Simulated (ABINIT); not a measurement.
# AgBr (Bromargyrite): Bethe-Salpeter spectra with ABINIT, part 2 of 2

How far does the k mesh set the exciton binding of AgBr (Bromargyrite)?

ABINIT 10.8.3; PBE and many-body steps on it, plane waves. Known limits of the many-body steps: not at the basis limit; d shell near the gap, gap tends to lie low; no spin-orbit coupling; coarse k mesh; bindings not settled in the k mesh.

So far. Step 11 (k mesh (8×8×8)): The lowest state lies at 3.456 eV, 0.240 eV under the direct gap. Step 12 (Empty states on the mesh, 10×10×10 mesh, 25 bands): On this mesh the gap is 0.676 eV.

## (13) k mesh (10×10×10)

This step: Bethe-Salpeter equation on PBE with a scissors shift, plane waves, norm-conserving pseudopotentials.

File run.abi:

```
acell 3*1.0 Angstrom
rprim 
  0.000000000000 2.887250000000 2.887250000000
  2.887250000000 0.000000000000 2.887250000000
  2.887250000000 2.887250000000 0.000000000000
ntypat 2
znucl 47 35
natom 2
typat 1 2
xred 
  0.000000000000 0.000000000000 0.000000000000
  0.500000000000 0.500000000000 0.500000000000
pp_dirpath "pseudos"
pseudos "Ag.upf, Br.upf"
ecut 37
ngkpt 10 10 10
nshiftk 1
shiftk 0 0 0
kptopt 1
chksymbreak 0
istwfk *1
occopt 1
irdwfk 1
optdriver 99
bs_calctype 1
mbpt_sciss 1.152 eV
bs_loband 11
nband 14
bs_exchange_term 1
bs_coulomb_term 21
bs_coupling 0
bs_algorithm 1
bs_freq_mesh 0 7 0.05 eV
zcut 0.1 eV
ecuteps 3
ecutwfn 18.5
inclvkb 2
mdf_epsinf 6.05
irdden 1
indata_prefix "in"
outdata_prefix "out"
tmpdata_prefix "tmp"
```

Launch:

```console
OMP_NUM_THREADS=1 mpirun -n 8 abinit run.abi > log
```

Wall time 3 min (8 MPI ranks of Arm Neoverse V2, shared host); peak memory 1.4 GiB.

Numbers from this step:

```
direct gap of the transition levels                            : 3.696 eV
transitions in the window                                      : 3000
first strong exciton (over a fiftieth of the strongest listed) : 3.500 eV
lowest state                                                   : 3.500 eV
binding of the lowest state below the direct gap               : 0.1954 eV
Coulomb term of one mesh cell                                  : 0.1857 eV
```

The binding is 1.1 times the screened Coulomb term of one mesh cell (0.19 eV), so it is not shown settled.

The lowest state lies at 3.500 eV, 0.195 eV under the direct gap.

The ε₂ has structure finer than the step of the table below, so its rows give means over 0.2 eV, whole bins alone (the curve runs from 0 to 6.95 eV). Peaks (eV: height): BSE 3.75: 4.65, 4.30: 5.78, 5.25: 11.3; no electron-hole interaction 5.55: 12.7, 5.90: 10.3; Kohn-Sham, no shift 4.35: 12.6, 4.75: 10.3.

Mean over the three Cartesian directions of q; broadening 0.1 eV; transition window only. Limits: finite bands, cutoff and mesh; d shell near the gap, gap tends to lie low; no spin-orbit coupling; exciton not shown settled in the k mesh. ε₂ against photon energy; means over each step:

```csv
photon energy (eV),BSE,no electron-hole interaction,"Kohn-Sham, no shift"
0.2,0.00424,0.00310,0.00681
0.4,0.0086,0.00625,0.0138
0.6,0.0131,0.00954,0.0214
0.8,0.0180,0.0130,0.0298
1.0,0.0233,0.0167,0.0395
1.2,0.0294,0.0209,0.0511
1.4,0.0363,0.0255,0.0656
1.6,0.0446,0.0307,0.0847
1.8,0.0546,0.0368,0.112
2.0,0.0671,0.0441,0.155
2.2,0.0833,0.0530,0.240
2.4,0.105,0.0641,0.528
2.6,0.137,0.0786,1.13
2.8,0.187,0.0985,2.19
3.0,0.278,0.128,2.15
3.2,0.504,0.177,2.24
3.4,1.50,0.283,3.73
3.6,3.05,0.685,3.80
3.8,3.92,1.32,5.33
4.0,3.27,2.31,8.18
4.2,4.77,2.06,8.81
4.4,5.43,2.61,11.6
4.6,5.35,4.01,9.03
4.8,8.36,3.71,9.55
5.0,9.12,6.20,5.37
5.2,10.5,8.16,3.47
5.4,7.70,9.86,2.78
5.6,6.41,11.0,2.38
5.8,5.28,9.24,1.69
6.0,2.78,8.88,1.27
6.2,2.37,4.54,1.02
6.4,1.89,3.28,0.814
6.6,1.79,2.67,0.438
6.8,1.34,2.28,0.246
```

The window of bands is narrower than in the first exciton run, so this row is not like for like with it.

## (14) Empty states on the mesh, 12×12×12 mesh, 25 bands

This step: DFT, PBE, plane waves, norm-conserving pseudopotentials.

File run.abi:

```
acell 3*1.0 Angstrom
rprim 
  0.000000000000 2.887250000000 2.887250000000
  2.887250000000 0.000000000000 2.887250000000
  2.887250000000 2.887250000000 0.000000000000
ntypat 2
znucl 47 35
natom 2
typat 1 2
xred 
  0.000000000000 0.000000000000 0.000000000000
  0.500000000000 0.500000000000 0.500000000000
pp_dirpath "pseudos"
pseudos "Ag.upf, Br.upf"
ecut 37
ngkpt 12 12 12
nshiftk 1
shiftk 0 0 0
kptopt 1
chksymbreak 0
iscf -2
irdden 1
istwfk *1
nband 25
nbdbuf 4
tolwfr 1e-09
nstep 60
prtvol 0
indata_prefix "in"
outdata_prefix "out"
tmpdata_prefix "tmp"
```

Run time: 13 s. Hardware: 8 MPI ranks; peak memory 0.64 GiB.

Numbers from this step:

```
gap                                                           : 0.6762 eV
k of the valence top                                          : 0.5, 0, 0
k of the conduction bottom                                    : 0, 0, 0
least direct gap                                              : 2.544 eV
k points computed                                             : 72
lowest point of the top converged band, above the valence top : 11.73 eV
```

On this mesh the gap is 0.676 eV.

## (15) k mesh (12×12×12)

This step: Bethe-Salpeter equation on PBE with a scissors shift, plane waves, norm-conserving pseudopotentials.

run.abi: that of step 14 with these lines changed.

```diff
@@ -20,10 +20,21 @@
 chksymbreak 0
-iscf -2
+istwfk *1
+occopt 1
+irdwfk 1
+optdriver 99
+bs_calctype 1
+mbpt_sciss 1.152 eV
+bs_loband 11
+nband 14
+bs_exchange_term 1
+bs_coulomb_term 21
+bs_coupling 0
+bs_algorithm 1
+bs_freq_mesh 0 7 0.05 eV
+zcut 0.1 eV
+ecuteps 3
+ecutwfn 18.5
+inclvkb 2
+mdf_epsinf 6.05
 irdden 1
-istwfk *1
-nband 25
-nbdbuf 4
-tolwfr 1e-09
-nstep 60
-prtvol 0
 indata_prefix "in"
```

Elapsed: 12 min, on 8 MPI ranks; peak memory 2.3 GiB.

This step gave:

```yaml
direct_gap_of_the_transition_levels: 3.696 eV
transitions_in_the_window: 5184
first_strong_exciton_over_a_fiftieth_of_the_strongest_listed: 3.530 eV
lowest_state: 3.530 eV
binding_of_the_lowest_state_below_the_direct_gap: 0.1662 eV
coulomb_term_of_one_mesh_cell: 0.1548 eV
```

The binding is 1.1 times the screened Coulomb term of one mesh cell (0.15 eV), so it is not shown settled.

The lowest state lies at 3.530 eV, 0.166 eV under the direct gap.

The ε₂ has structure finer than the step of the table below, so its rows give means over 0.25 eV, whole bins alone (the curve runs from 0 to 6.95 eV). Peaks (eV: height): BSE 4.150: 5.36, 5.150: 10.7; no electron-hole interaction 5.600: 11.4; Kohn-Sham, no shift 4.450: 11.4.

Mean over the three Cartesian directions of q; broadening 0.1 eV; transition window only. Limits: finite bands, cutoff and mesh; d shell near the gap, gap tends to lie low; no spin-orbit coupling; exciton not shown settled in the k mesh. Table of ε₂ by photon energy; means over each step:

```csv
photon energy (eV),BSE,no electron-hole interaction,"Kohn-Sham, no shift"
0.25,0.00526,0.00386,0.00849
0.50,0.0107,0.00784,0.0174
0.75,0.0167,0.0121,0.0274
1.00,0.0232,0.0167,0.0392
1.25,0.0309,0.0219,0.0540
1.50,0.0401,0.0279,0.0737
1.75,0.0515,0.0351,0.103
2.00,0.0666,0.0439,0.152
2.25,0.0873,0.0552,0.267
2.50,0.118,0.0704,0.760
2.75,0.169,0.0920,1.79
3.00,0.270,0.126,2.06
3.25,0.583,0.190,3.21
3.50,2.22,0.388,3.41
3.75,3.63,1.17,4.83
4.00,4.06,1.89,7.71
4.25,4.32,2.63,10.1
4.50,5.75,2.97,10.5
4.75,6.86,4.30,9.16
5.00,9.93,5.52,6.07
5.25,9.42,8.90,3.70
5.50,7.10,10.7,1.93
5.75,5.81,9.68,1.69
6.00,3.28,8.58,1.33
6.25,2.24,4.63,1.000
6.50,1.48,3.03,0.555
6.75,1.37,1.74,0.474
```

The window of bands is narrower than in the first exciton run, so this row is not like for like with it.

## (16) Triplet (no exchange term)

run.abi: that of step 15 with these lines changed.

```diff
@@ -15,3 +15,3 @@
 ecut 37
-ngkpt 12 12 12
+ngkpt 4 4 4
 nshiftk 1
@@ -27,5 +27,5 @@
 bs_loband 11
-nband 14
-bs_exchange_term 1
-bs_coulomb_term 21
+nband 15
+bs_exchange_term 0
+bs_coulomb_term 11
 bs_coupling 0
@@ -37,4 +37,3 @@
 inclvkb 2
-mdf_epsinf 6.05
-irdden 1
+irdscr 1
 indata_prefix "in"
```

Wall time 4 s (8 MPI ranks); peak memory 0.63 GiB; 31 s of CPU time.

The lowest triplet lies at 3.275 eV; without spin-orbit coupling triplets are dark, so no spectrum is read.

## (17) The runs together

Times are wall times on 8 MPI ranks of Arm Neoverse V2, shared host, good to a factor of about two.

| run | mesh | transitions | broadening (eV) | direct gap (eV) | lowest state (eV) | binding (eV) | mesh cell's term (eV) | tallest peak (eV) | height | time |
| --- | --- | --- | --- | --- | --- | --- | --- | --- | --- | --- |
| excitons | 4×4×4 | 384 | 0.1 | 3.696 | 3.289 | 0.407 | 0.418 | 4.25 | 23.8 | 3.9 s |
| model screening | 4×4×4 | 192 | 0.1 | 3.696 | 3.246 | 0.450 | 0.464 | 4.25 | 21.8 | 2.6 s |
| k mesh (6×6×6) | 6×6×6 | 648 | 0.1 | 3.696 | 3.382 | 0.314 | 0.310 | 5.00 | 11.7 | 7.9 s |
| k mesh (8×8×8) | 8×8×8 | 1536 | 0.1 | 3.696 | 3.456 | 0.240 | 0.232 | 5.00 | 10.3 | 40 s |
| k mesh (10×10×10) | 10×10×10 | 3000 | 0.1 | 3.696 | 3.500 | 0.195 | 0.186 | 5.25 | 11.3 | 3 min |
| k mesh (12×12×12) | 12×12×12 | 5184 | 0.1 | 3.696 | 3.530 | 0.166 | 0.155 | 5.15 | 10.7 | 12 min |
| triplet (no exchange term) | 4×4×4 | 384 | 0.1 | 3.696 | 3.275 | 0.421 | 0.418 | - | - | 4 s |

## (18) Summary of results

```yaml
excitons: lowest state 3.289 eV (not settled in the k mesh)
model_screening: lowest state 3.246 eV (not settled in the k mesh)
k_mesh_6x6x6: lowest state 3.382 eV (not settled in the k mesh)
k_mesh_8x8x8: lowest state 3.456 eV (not settled in the k mesh)
k_mesh_10x10x10: lowest state 3.500 eV (not settled in the k mesh)
k_mesh_12x12x12: lowest state 3.530 eV (not settled in the k mesh)
triplet_no_exchange_term: lowest state 3.275 eV (not settled in the k mesh)
```

On the 4×4×4 mesh the lowest exciton lies at 3.289 eV, 0.407 eV below the direct gap; one cell of the mesh carries a screened Coulomb term of 0.42 eV, so this binding is not shown settled. Between the two densest meshes the binding falls by 0.95 of the fall in the mesh cell's term (the screened Coulomb energy of a charge repeated on the supercell that the mesh stands for). The binding is still 1.1 times that term, so the mesh does not resolve the exciton and no limit can be drawn. Model screening, against «excitons (4×4×4)»: the lowest state moves by −0.042 eV (keys changed: nband, bs_coulomb_term, irdscr, mdf_epsinf and irdden). k mesh (6×6×6), against «model screening (4×4×4)»: the lowest state moves by +0.136 eV (keys changed: ngkpt). k mesh (8×8×8), against «k mesh (6×6×6)»: the lowest state moves by +0.074 eV (keys changed: ngkpt). k mesh (10×10×10), against «k mesh (8×8×8)»: the lowest state moves by +0.045 eV (keys changed: ngkpt). k mesh (12×12×12), against «k mesh (10×10×10)»: the lowest state moves by +0.029 eV (keys changed: ngkpt). Triplet (no exchange term), against «excitons (4×4×4)»: the lowest state moves by −0.014 eV (keys changed: bs_exchange_term). Triplets are dark. A rigid shift treats all transitions alike. In the G0W0 table the openings from the upper filled bands to the empty bands at the same k run from +0.78 to +1.44 eV (median +1.31), where the shift is +1.15 eV, so peaks stand off by such differences. Lines within a few meV of each other can be one level split by numerical noise, or distinct levels. Screening is static and electronic alone, and only transitions inside the band window count. The 4×4×4 mesh is coarse for this cell, which bears on the long-range parts of exchange and screening. A d shell, filled or nearly so, lies near the gap. One-shot GW converges very slowly in bands there, not always from below, and on a semilocal start the gap tends to come out low; starts rich in exact exchange can overshoot instead. The many-body steps are scalar-relativistic: spin-orbit coupling is not in them.

[Paths, hosts, dates, memory and timing lines, banners, echoed tables and standing remarks are left out of the program output.]

[Logs are printed without paths, hosts, clocks, repeated set-up lines and the standing remarks that a program may print on its own settings, such as how far it seeks lower states.]

[Runs of the session that timed out or met a known fault of the program may be left out.]

[Hosts, paths, dates, database ids (printed as entryN), source tags and the programs' standing remarks are cut or masked in the printed files.]

[G0W0 gaps are taken among the corrected bands and points alone; a level outside them can change the order at an edge.]

[Where the unnamed code stands beside ABINIT at settings called matched, ABINIT's density can come from a denser mesh and the files from another edition; pairs whose starting gaps differed by over 0.03 eV were left out, so agreement reads better than it is.]
